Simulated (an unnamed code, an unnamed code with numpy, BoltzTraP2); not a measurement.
# NaHO: band edges, effective masses and transport, part 3 of 3

How do electrons and holes move in NaHO? Find the band edges, their curvature and the transport coefficients against doping.

unnamed code; DFT PBEsol, scalar-relativistic, plane waves, PAW.

So far, gap on the ground-state mesh (eV): step 2 (a first look on a coarse mesh) 3.20; step 3 (relaxing the structure) 3.40; step 4 (tight relaxation) 3.40; step 6 (curvature at the band edges) 3.40. Also hole density-of-states mass at 300 K (m_e): step 7 (Boltzmann transport at constant relaxation time) 8.16.

### 8. The same bands in BoltzTraP2 (continued)

Resolved: 1.6 or more steps of the interpolation mesh to the thermal or Fermi wavevector, and some 400 points in the thermal shell; interpolated between the rows of .condtens and .halltens to the stated doping; y agrees with x. Transport, by row:

```csv
T (K),"doping (cm^-3, + holes)",mu - E_VBM (eV),S x (uV/K),S z (uV/K),sigma/tau x (1/(Ω m s)),sigma/tau z (1/(Ω m s)),kappa_e/tau x (W/(m K s)),kappa_e/tau z (W/(m K s)),"R_H xyz, B along z (cm³/C)",resolved by the mesh
250,-1.00e21,4.125,-0.5,-24.3,4.79e19,4.20e19,3.06e14,2.96e14,-0.00644,no
250,-3.00e20,3.751,-27,-3.1,1.76e19,1.56e19,1.05e14,9.36e13,-0.0207,no
250,-1.00e20,3.574,-39.1,-53.1,6.43e18,6.03e18,3.56e13,2.70e13,-0.0612,no
250,-3.00e19,3.477,-103,-101.2,1.99e18,1.86e18,1.05e13,8.19e12,-0.206,no
250,-1.00e19,3.429,-174.6,-186.6,6.71e17,5.67e17,3.46e12,2.88e12,-0.619,no
250,-1.00e18,3.368,-358,-372.1,7.08e16,5.70e16,3.22e11,2.64e11,-5.91,no
250,1.00e18,0.1312,739.1,740.3,1.15e16,6.85e15,5.24e10,3.40e10,7.85,yes
250,1.00e19,0.0814,541,542.2,1.15e17,6.85e16,5.27e11,3.42e11,0.784,yes
250,3.00e19,0.0574,446.7,448.2,3.44e17,2.05e17,1.58e12,1.03e12,0.261,yes
250,1.00e20,0.0303,344.3,346.5,1.14e18,6.80e17,5.32e12,3.43e12,0.0779,yes
250,3.00e20,0.0034,253.4,257.3,3.40e18,2.02e18,1.61e13,1.03e13,0.0257,yes
250,1.00e21,-0.0332,162.8,169.3,1.10e19,6.60e18,5.47e13,3.46e13,0.00742,yes
500,-1.00e21,4.124,-21.1,-26.3,4.90e19,4.60e19,6.06e14,5.98e14,-0.0063,yes
500,-3.00e20,3.747,-49.3,-50.9,1.74e19,1.55e19,2.00e14,1.85e14,-0.0207,no
500,-1.00e20,3.566,-94.8,-94.9,6.19e18,5.49e18,6.72e13,5.87e13,-0.0627,no
500,-3.00e19,3.457,-173.6,-173.3,1.94e18,1.71e18,1.89e13,1.66e13,-0.207,no
500,-1.00e19,3.392,-258.5,-261,6.55e17,5.74e17,6.17e12,5.24e12,-0.619,no
500,-1.00e18,3.285,-451.6,-456.2,6.63e16,5.73e16,6.10e11,5.12e11,-6.15,no
500,1.00e18,0.3109,829.8,838.3,1.03e16,6.42e15,8.26e10,5.50e10,7.1,yes
500,1.00e19,0.2116,631.6,640.1,1.03e17,6.42e16,8.32e11,5.55e11,0.709,yes
500,3.00e19,0.164,537.1,545.6,3.08e17,1.93e17,2.50e12,1.67e12,0.236,yes
500,1.00e20,0.1114,433.8,442.4,1.03e18,6.42e17,8.32e12,5.55e12,0.0707,yes
500,3.00e20,0.062,340.3,349.1,3.06e18,1.92e18,2.49e13,1.66e13,0.0234,yes
500,1.00e21,0.0032,240.6,249.5,1.00e19,6.34e18,8.27e13,5.51e13,0.00686,yes
750,-1.00e21,4.12,-35.4,-37.9,4.92e19,4.70e19,8.81e14,8.57e14,-0.00626,yes
750,-3.00e20,3.74,-73.1,-77.4,1.72e19,1.55e19,2.86e14,2.63e14,-0.0208,no
750,-1.00e20,3.55,-133.2,-134.4,6.10e18,5.39e18,9.34e13,8.46e13,-0.0626,no
750,-3.00e19,3.425,-220.4,-221.3,1.89e18,1.67e18,2.69e13,2.40e13,-0.208,yes
750,-1.00e19,3.34,-309.6,-311.2,6.37e17,5.60e17,8.82e12,7.80e12,-0.622,yes
750,-1.00e18,3.184,-505.4,-507.5,6.40e16,5.62e16,8.75e11,7.68e11,-6.21,yes
750,1.00e18,0.5083,874.7,884.3,9.31e15,6.07e15,9.74e10,6.80e10,6.85,yes
750,1.00e19,0.3594,676.5,686.1,9.31e16,6.07e16,9.82e11,6.86e11,0.685,yes
750,3.00e19,0.2883,581.9,591.5,2.79e17,1.82e17,2.95e12,2.06e12,0.228,yes
750,1.00e20,0.2099,478.3,487.9,9.29e17,6.06e17,9.83e12,6.87e12,0.0684,yes
750,3.00e20,0.1373,384.1,393.7,2.78e18,1.82e18,2.95e13,2.06e13,0.0227,yes
750,1.00e21,0.0538,282,291.5,9.12e18,6.01e18,9.78e13,6.86e13,0.00675,yes
```

### 9. Transport again, with the gap or the interpolation changed

Another number of star functions tests whether the interpolation has settled.

This step: DFT PBEsol, scalar-relativistic, plane waves, PAW (unnamed code with numpy post-processing).

Numbers from this step:

```
hole density-of-states mass at 300 K     : 8.19 m_e, all valleys
electron density-of-states mass at 300 K : 0.439 m_e, all valleys; rough where light
```

Mean of the diagonal. The Seebeck coefficient by n-type doping:

```
n-type doping (cm^-3)  300 K (μV/K)  600 K (μV/K)  900 K (μV/K)
               1.0e17             -          -675          -729
               1.0e18             -          -477          -531
               3.0e18             -          -383          -436
               1.0e19             -          -282          -334
               3.0e19             -          -194          -244
               1.0e20             -          -113          -153
               3.0e20         -29.6         -60.5         -88.1
               1.0e21           -18         -29.6           -44
```

Mean of the diagonal. The Seebeck coefficient by p-type doping:

| p-type doping (cm^-3) | 300 K (μV/K) | 600 K (μV/K) | 900 K (μV/K) |
| --- | --- | --- | --- |
| 1.0e17 | 962 | 1052 | 1094 |
| 1.0e18 | 763 | 853 | 896 |
| 3.0e18 | 668 | 759 | 801 |
| 1.0e19 | 565 | 655 | 697 |
| 3.0e19 | 471 | 560 | 603 |
| 1.0e20 | 368 | 457 | 499 |
| 3.0e20 | 277 | 363 | 405 |
| 1.0e21 | 185 | 262 | 302 |

Settings: bands on 15×15×15 points, 818 star functions (2 a point), sums on 60×60×60; no shift of the gap.

For p-type 1e18 cm⁻³ at 900 K the Seebeck coefficient goes from 896 to 896 µV/K.

### 10. Summary of results

```
gap                                                      : 3.402 eV, direct
valence-band maximum                                     : Γ
conduction-band minimum                                  : Γ
electron masses (mₑ)                                     : 0.408, 0.408, 0.48
hole masses along [100], from the top branch down (mₑ)   : 5.84, 0.562
hole masses along [001], from the top branch down (mₑ)   : 3.75, 3.75
Seebeck coefficient at 300 K, n-type 1e19 cm⁻³ (x, y, z) : -197, -197, -198 µV/K
Seebeck coefficient at 300 K, p-type 1e19 cm⁻³ (x, y, z) : 566, 566, 571 µV/K
```

In words: NaHO has a direct gap of 3.40 eV at this level, from Γ to Γ, with conductivity masses of 0.43 mₑ (from the curvature) for electrons and 2.9 mₑ (thermal average) for holes. The valence top is 2-fold degenerate, so holes have several branches whose masses depend on direction. At 1e20 cm⁻³ and 300 K the power factor over τ is larger for holes, by a factor of 6.1; equal relaxation times are assumed, which favours heavy bands. Between 1e17 and 1e18 cm⁻³ the Seebeck coefficient of holes falls by 198 µV/K, the (k/e) ln 10 = 198 µV/K a decade of a non-degenerate gas. Semilocal functionals usually give gaps that are too small, and light masses that are too light along with them. An elastic constant combination is negative: this structure is mechanically unstable. Heavy hole masses rest on level differences of a few meV, which the changing plane-wave count disturbs at this cutoff; they can be off by a quarter.

Wall times in the study that this comes from, which may hold more runs than are used here (PBEsol, NaHO, 3 atoms), all on 2 threads of Arm Neoverse V1, shared host:

| program | run | k-mesh | cutoff | dense mesh | wall time |
| --- | --- | --- | --- | --- | --- |
| unnamed code | cell relaxation | 9×9×9 | 420 eV | – | 8.8 s |
| unnamed code | SCF, dense-mesh levels and bands, from a saved state | 9×9×9 | 420 eV | 15×15×15 | 7.8 s |
| BoltzTraP2 | BoltzTraP2 interpolation and integration | – | – | 15×15×15 | 5.4 s |

[Launcher and loader lines and one remark on files are left out of these logs.]

[Logs are printed without paths, hosts, clocks, repeated set-up lines and the standing remarks that a program may print on its own settings, such as how far it seeks lower states.]

[Hosts, paths, dates, database ids (printed as entryN), source tags and the programs' standing remarks are cut or masked in the printed files.]
